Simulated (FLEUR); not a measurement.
# MnTlCl3: moments or none

Aim: find out whether MnTlCl3 carries moments when they start parallel, and what they gain.

Program: FLEUR MaX-R8.1. Level of theory: PBE with U = 4.9 eV, J = 0.9 eV on Mn d; all-electron FLAPW, Dirac cores, scalar-relativistic bands. Results are calculated unless marked as measured.

### Step 1. Set-up

It takes space group Pm-3m (No. 221, cubic). The conventional cell has a = 5.069 Å, b = 5.069 Å, c = 5.069 Å, α = 90.00°, β = 90.00°, γ = 90.00°. Nearest to Mn lie 6 Cl at 2.53 Å. Tl has 12 Cl at 3.58 Å nearest. Nearest to Cl lie 2 Mn at 2.53 Å. Farther neighbours and most contacts between anions are not listed.

Structure file:

```cif
data_structure
_symmetry_space_group_name_H-M 'Pm-3m'
_symmetry_Int_Tables_number 221
_cell_length_a 5.0693
_cell_length_b 5.0693
_cell_length_c 5.0693
_cell_angle_alpha 90.000
_cell_angle_beta 90.000
_cell_angle_gamma 90.000
_cell_volume 130.27
loop_
_atom_site_label
_atom_site_type_symbol
_atom_site_symmetry_multiplicity
_atom_site_Wyckoff_symbol
_atom_site_fract_x
_atom_site_fract_y
_atom_site_fract_z
_atom_site_occupancy
Mn1 Mn 1 b 0.50000 0.50000 0.50000 1
Tl1 Tl 1 a 0.00000 0.00000 0.00000 1
Cl1 Cl 3 c 0.00000 0.50000 0.50000 1
```

The cell comes from a database of computed structures and need not be the stable phase.

### Step 2. Order 1, typed as ferro +

The parallel start comes first: it shows whether parallel moments hold. The U counters the self-interaction that shrinks the moments of a localised shell.

inpgen writes inp.xml from crystal.txt; cutoffs, mixing, functional, smearing and local orbitals are then set in the file. The k list default-1 (kpts.xml, not shown) is a Γ-centred 4×4×4 mesh; where the ranks do not divide the number of points, some are split in two of half the weight.

inp.xml reads:

```
<?xml version="1.0" encoding="UTF-8" standalone="no"?>
<fleurInput fleurInputVersion="0.39">
   <comment>
      MnTlCl3
   </comment>
   <calculationSetup>
      <cutoffs Kmax="4.08" Gmax="12.2" GmaxXC="12.2" numbands="0"/>
      <scfLoop itmax="130" minDistance="0.0001" maxIterBroyd="15" imix="Anderson" alpha="0.05" precondParam="0.0" spinf="2.0" sdNocoIR="T"/>
      <coreElectrons ctail="T" frcor="F" kcrel="0" coretail_lmax="0"/>
      <xcFunctional name="pbe" relativisticCorrections="F"/>
      <magnetism jspins="2"/>
      <soc l_soc="F" theta="0.0" phi="0.0" spav="F"/>
      <expertModes spex="0" secvar="F"/>
      <geometryOptimization l_f="F" forcealpha="1.0" forcemix="BFGS" epsdisp="0.00001" epsforce="0.00001"/>
      <ldaU l_linMix="F" mixParam="0.05" spinf="1.0"/>
   </calculationSetup>
   <cell>
      <bzIntegration valenceElectrons="49.0" mode="hist" fermiSmearingEnergy="0.00293995">
         <kPointListSelection listName="default-1"/>
         <xi:include xmlns:xi="http://www.w3.org/2001/XInclude" href="kpts.xml"> </xi:include>
      </bzIntegration>
      <xi:include xmlns:xi="http://www.w3.org/2001/XInclude" href="sym.xml"> </xi:include>
      <bulkLattice scale="1.0">
         <bravaisMatrix>
            <row-1>    9.5795376208294147     0.0000000000000000     0.0000000000000000</row-1>
            <row-2>    0.0000000000000000     9.5795376208294147     0.0000000000000000</row-2>
            <row-3>    0.0000000000000000     0.0000000000000000     9.5795376208294147</row-3>
         </bravaisMatrix>
      </bulkLattice>
   </cell>
   <atomSpecies>
      <species name="Manganese 4.501" element="Mn" atomicNumber="25">
         <mtSphere radius="2.8" gridPoints="925" logIncrement="0.013"/>
         <atomicCutoffs lmax="10" lnonsphr="8"/>
         <electronConfig flipSpins="F">
            <coreConfig>(1s1/2) (2s1/2) (2p1/2) (2p3/2)</coreConfig>
            <valenceConfig>(3s1/2) (3p1/2) (3p3/2) (4s1/2) (3d3/2) (3d5/2)</valenceConfig>
            <stateOccupation state="(3d3/2)" spinUp="1.7505" spinDown="0.2495"/>
            <stateOccupation state="(3d5/2)" spinUp="3.0" spinDown="0.0"/>
         </electronConfig>
         <energyParameters s="4" p="4" d="3" f="4"/>
         <ldaU l="2" U="4.9" J="0.9" l_amf="F"/>
         <lo type="SCLO" l="0" n="3" eDeriv="0"/>
         <lo type="SCLO" l="1" n="3" eDeriv="0"/>
      </species>
      <species name="Thallium (Tl)" element="Tl" atomicNumber="81">
         <mtSphere radius="2.8" gridPoints="925" logIncrement="0.015"/>
         <atomicCutoffs lmax="10" lnonsphr="8"/>
         <electronConfig flipSpins="F">
            <coreConfig>(1s1/2) (2s1/2) (2p1/2) (2p3/2) (3s1/2) (3p1/2) (3p3/2) (4s1/2) (3d3/2) (3d5/2) (4p1/2) (4p3/2) (5s1/2) (4d3/2) (4d5/2) (4f5/2) (4f7/2) (5p1/2) (5p3/2)</coreConfig>
            <valenceConfig>(6s1/2) (5d3/2) (5d5/2) (6p1/2) (6p3/2)</valenceConfig>
            <stateOccupation state="(6p1/2)" spinUp="0.166667" spinDown="0.166667"/>
            <stateOccupation state="(6p3/2)" spinUp="0.333333" spinDown="0.333333"/>
         </electronConfig>
         <energyParameters s="6" p="6" d="6" f="5"/>
         <lo type="SCLO" l="2" n="5" eDeriv="0"/>
      </species>
      <species name="Chlorine (Cl)" element="Cl" atomicNumber="17">
         <mtSphere radius="1.84" gridPoints="609" logIncrement="0.019"/>
         <atomicCutoffs lmax="8" lnonsphr="6"/>
         <electronConfig flipSpins="F">
            <coreConfig>(1s1/2) (2s1/2) (2p1/2) (2p3/2)</coreConfig>
            <valenceConfig>(3s1/2) (3p1/2) (3p3/2)</valenceConfig>
            <stateOccupation state="(3p1/2)" spinUp="0.833333" spinDown="0.833333"/>
            <stateOccupation state="(3p3/2)" spinUp="1.666667" spinDown="1.666667"/>
         </electronConfig>
         <energyParameters s="3" p="3" d="3" f="4"/>
      </species>
   </atomSpecies>
   <atomGroups>
      <atomGroup species="Manganese 4.501">
         <relPos label="                   1">1.000/2.000 1.000/2.000 1.000/2.000</relPos>
         <force calculate="T" relaxXYZ="TTT"/>
      </atomGroup>
      <atomGroup species="Thallium (Tl)">
         <relPos label="                   2">.0000000000 .0000000000 .0000000000</relPos>
         <force calculate="T" relaxXYZ="TTT"/>
      </atomGroup>
      <atomGroup species="Chlorine (Cl)">
         <relPos label="                   3">.0000000000 1.000/2.000 1.000/2.000</relPos>
         <relPos label="                   4">1.000/2.000 1.000/2.000 .0000000000</relPos>
         <relPos label="                   5">1.000/2.000 .0000000000 1.000/2.000</relPos>
         <force calculate="T" relaxXYZ="TTT"/>
      </atomGroup>
   </atomGroups>
   <output dos="F" band="F" slice="F">
      <bandDOS minEnergy="-.5*Htr" maxEnergy="0.5*Htr" sigma="0.015" storeEVData="T"/>
      <plotting iplot="0" polar="F">
         <plot TwoD="T" vec1="  1.0  0.0  0.0" vec2="  0.0  1.0  0.0" vec3="  0.0  0.0  1.0" zero="  0.0  0.0  0.0" file="plot"/>
      </plotting>
      <moessbauerParams electricFieldGradient="F" isomerShift="F" coreHyperfine="F" valenceHyperfine="F"/>
   </output>
</fleurInput>
```

crystal.txt reads:

```
MnTlCl3
&input film=F cartesian=F /
5.06927300000  0.00000000000  0.00000000000
0.00000000000  5.06927300000  0.00000000000
0.00000000000  0.00000000000  5.06927300000
1.8897261246
1.0 1.0 1.0

5
25 0.50000000000  0.50000000000  0.50000000000 : 4.501
81 0.00000000000  0.00000000000  0.00000000000
17 0.00000000000  0.50000000000  0.50000000000
17 0.50000000000  0.50000000000  0.00000000000
17 0.50000000000  0.00000000000  0.50000000000

&kpt div1=4 div2=4 div3=4 gamma=T /
```

Run with:

```console
$ OMP_NUM_THREADS=1 inpgen -f crystal.txt > inpgen.log  # inp.xml is then edited as shown
$ OMP_NUM_THREADS=1 mpirun -n 2 fleur_MPI > fleur.log
```

The log of the run:

```text
Welcome to FLEUR        (www.flapw.de)
      MaX-Release 8.1          (www.max-centre.eu)

 ========== k-point set info ==========
 Selected k-point list: default-1
 k-point list type: mesh
 4 x 4 x 4
 Number of k points: 10

 ------------Calculation Setup---------------------------
 Number of MPI-tasks      :            2
 Number of PE/node        :            2
 Number of OMP-threads    :            1
 k-points in parallel     :            2
 pe's per k-point         :            1
 No of k-point loops      :            5
 Eigenvalue solver        :       lapack
 Number of basis functions:         1074
 Approximate size of matrices (H+S) per k-point:         0.017 GB
 --------------------------------------------------------
 no density matrix found ... skipping LDA+U
 Reset of history
 Iteration:     1   Distance:       5.64404082 me/bohr^3
 Iteration:     2   Distance:       5.31074716 me/bohr^3
 Iteration:     3   Distance:       4.84680424 me/bohr^3
 Iteration:     4   Distance:       2.53754374 me/bohr^3
 Iteration:     5   Distance:       1.26542682 me/bohr^3
 Iteration:     6   Distance:       0.88474878 me/bohr^3
 Iteration:     7   Distance:       0.26816692 me/bohr^3
 Iteration:     8   Distance:       0.21687875 me/bohr^3
 Iteration:     9   Distance:       0.06887389 me/bohr^3
 Iteration:    10   Distance:       0.05534012 me/bohr^3
 Iteration:    11   Distance:       0.01308026 me/bohr^3
 Iteration:    12   Distance:       0.00741572 me/bohr^3
 Iteration:    13   Distance:       0.00186784 me/bohr^3
 Iteration:    14   Distance:       0.00047238 me/bohr^3
 Iteration:    15   Distance:       0.00035437 me/bohr^3
 Iteration:    16   Distance:       0.00010006 me/bohr^3
 Iteration:    17   Distance:       0.00008719 me/bohr^3

 ********************************************************************
 Run finished successfully
 Stop message:
   all done
 ********************************************************************

--- out.xml (last complete iteration) ---
<iteration numberForCurrentRun="   17" overallNumber="   17">
         [... left out ...]
         <bandgap value="2.6836144294" units="eV"/>
         <sumValenceSingleParticleEnergies value="-20.4983873275" units="Htr"/>
         <FermiEnergy value="0.1018730423" units="Htr"/>
         <valenceDensity>
            <mtCharges spin="1">
               <mtCharge atomType="1" total="9.5035790" s="1.2119415" p="3.2566373" d="4.9668071" f="0.0482434"/>
               <mtCharge atomType="2" total="5.6608926" s="0.7254677" p="0.0450656" d="4.8874042" f="0.0024475"/>
               <mtCharge atomType="3" total="2.2692804" s="0.7191527" p="1.5438269" d="0.0056862" f="0.0005222"/>
            </mtCharges>
            <mtCharges spin="2">
               <mtCharge atomType="1" total="4.7249591" s="1.1591582" p="3.2120093" d="0.2855385" f="0.0474762"/>
               <mtCharge atomType="2" total="5.6600077" s="0.7254039" p="0.0443091" d="4.8873780" f="0.0024284"/>
               <mtCharge atomType="3" total="2.2378398" s="0.7144234" p="1.5213253" d="0.0018467" f="0.0002340"/>
            </mtCharges>
            <spinDependentCharge spin="1" total="27.0000000" interstitial="5.0276872" mtSpheres="21.9723128"/>
            <spinDependentCharge spin="2" total="22.0000000" interstitial="4.9015138" mtSpheres="17.0984862"/>
            <totalCharge value="49.0000000000"/>
         </valenceDensity>
         [... left out ...]
         <allElectronCharges>
            <spinDependentCharge spin="1" total="81.0000000" interstitial="5.0290044" mtSpheres="75.9709955"/>
            <spinDependentCharge spin="2" total="76.0000000" interstitial="4.9028306" mtSpheres="71.0971694"/>
            <totalCharge value="156.9999999668"/>
         </allElectronCharges>
         <magneticMomentsInMTSpheres units="muBohr">
            <globalMagMoment atomType="1" vec="0.00000   0.00000   4.77862"/>
            <localMagMoment atomType="1" vec="0.00000   0.00000   4.77862"/>
            <globalMagMoment atomType="2" vec="0.00000   0.00000   0.00088"/>
            <localMagMoment atomType="2" vec="0.00000   0.00000   0.00088"/>
            <globalMagMoment atomType="3" vec="0.00000   0.00000   0.03144"/>
            <localMagMoment atomType="3" vec="0.00000   0.00000   0.03144"/>
         </magneticMomentsInMTSpheres>
         <moessbauerParams unitsHFF="kG" unitsIS="e/bohr^3" unitsEFG="Htr/bohr^2">
         </moessbauerParams>
         <totalEnergy value="   -22832.2454046887" units="Htr">
            <sumOfEigenvalues value="   -13987.8992283363">
               <coreElectrons value="-13967.4008410087"/>
               <valenceElectrons value="-20.4983873275"/>
            </sumOfEigenvalues>
            <densityCoulombPotentialIntegral value="-39395.4351139685"/>
            <densityEffectivePotentialIntegral value="-40072.7827371309"/>
            <chargeDenXCDenIntegral value="-519.0085240663"/>
            <FockExchangeEnergyValence value="0.0000000000"/>
            <FockExchangeEnergyCore value="0.0000000000"/>
            <atomTypeDependentContributions atomType="1">
               <electronNucleiInteractionDifferentMTs value="1382.5268944573"/>
               <MadelungTerm value="-5.6000666152"/>
            </atomTypeDependentContributions>
            <atomTypeDependentContributions atomType="2">
               <electronNucleiInteractionDifferentMTs value="25620.6630564198"/>
               <MadelungTerm value="-31.1517110992"/>
            </atomTypeDependentContributions>
            <atomTypeDependentContributions atomType="3">
               <electronNucleiInteractionDifferentMTs value="1625.8927026809"/>
               <MadelungTerm value="-34.9330166503"/>
            </atomTypeDependentContributions>
            <dftUCorrection value="-0.3646154900"/>
            <tkbTimesEntropy value="0.0000000000"/>
            <freeEnergy value="-22832.2454046887"/>
            <extrapolationTo0K value="-22832.2454046887"/>
         </totalEnergy>
         <ldaUDensityMatrix>
            <densityMatrixFor spin="1" atomType="1" uIndex="1" l="2" U="4.90000000" J="0.90000000">
               (+0.99741,+0.00000) (+0.00000,+0.00000) (+0.00000,+0.00000) (+0.00000,+0.00000) (+0.02023,+0.00000)
               (+0.00000,+0.00000) (+0.97718,+0.00000) (+0.00000,+0.00000) (+0.00000,+0.00000) (+0.00000,+0.00000)
               (+0.00000,+0.00000) (+0.00000,+0.00000) (+1.01764,+0.00000) (+0.00000,+0.00000) (+0.00000,+0.00000)
               (+0.00000,+0.00000) (+0.00000,+0.00000) (+0.00000,+0.00000) (+0.97718,+0.00000) (+0.00000,+0.00000)
               (+0.02023,+0.00000) (+0.00000,+0.00000) (+0.00000,+0.00000) (+0.00000,+0.00000) (+0.99741,+0.00000)
            </densityMatrixFor>
            <densityMatrixFor spin="2" atomType="1" uIndex="1" l="2" U="4.90000000" J="0.90000000">
               (+0.06543,+0.00000) (+0.00000,+0.00000) (+0.00000,+0.00000) (+0.00000,+0.00000) (+0.04160,+0.00000)
               (+0.00000,+0.00000) (+0.02383,+0.00000) (+0.00000,+0.00000) (+0.00000,+0.00000) (+0.00000,+0.00000)
               (+0.00000,+0.00000) (+0.00000,+0.00000) (+0.10703,+0.00000) (+0.00000,+0.00000) (+0.00000,+0.00000)
               (+0.00000,+0.00000) (+0.00000,+0.00000) (+0.00000,+0.00000) (+0.02383,+0.00000) (+0.00000,+0.00000)
               (+0.04160,+0.00000) (+0.00000,+0.00000) (+0.00000,+0.00000) (+0.00000,+0.00000) (+0.06543,+0.00000)
            </densityMatrixFor>
         </ldaUDensityMatrix>
         <ldaUDensityMatrixConvergence>
            <distance spin="1" distance="0.000001"/>
            <distance spin="2" distance="0.000008"/>
         </ldaUDensityMatrixConvergence>
         <densityConvergence units="me/bohr^3">
            <chargeDensity spin="1" distance="0.0000410618"/>
            <chargeDensity spin="2" distance="0.0000677498"/>
            <overallChargeDensity distance="0.0000871918"/>
            <spinDensity distance="0.0000703549"/>
         </densityConvergence>
      </iteration>
```

Wall time 1.9 min (2 MPI ranks of Arm Neoverse V2, shared host); peak memory 0.23 GiB; 3.7 min of CPU time.

Spin moment in the muffin-tin sphere by atom:

| atom | spin moment in the muffin-tin sphere (μB) |
| --- | --- |
| Mn1 | 4.78 |
| Tl2 | 0.00 |
| Cl3 | 0.03 |
| Cl4 | 0.03 |
| Cl5 | 0.03 |

Read from the output:

| Quantity | Value |
| --- | --- |
| free energy | -621297.0486 eV |
| program's band gap on this mesh (in a metal only a level spacing) | 2.684 eV |
| magnetization | 5 μB |
| final state | ferromagnetic |

After 17 cycles the largest moment stands at 4.78 μB.

(Part 1 of 3 ends here.)

[Logs and program files are shortened in this print: banners, set-up blocks, solver, clock and traceback lines can be left out without a mark of their own.]

[Logs are printed without paths, hosts, clocks, repeated set-up lines and the standing remarks that a program may print on its own settings, such as how far it seeks lower states.]

[Hosts, paths, dates, database ids (printed as entryN), source tags and the programs' standing remarks are cut or masked in the printed files.]

[Where a cell is said to come from a database of computed structures, the database is the Materials Project.]
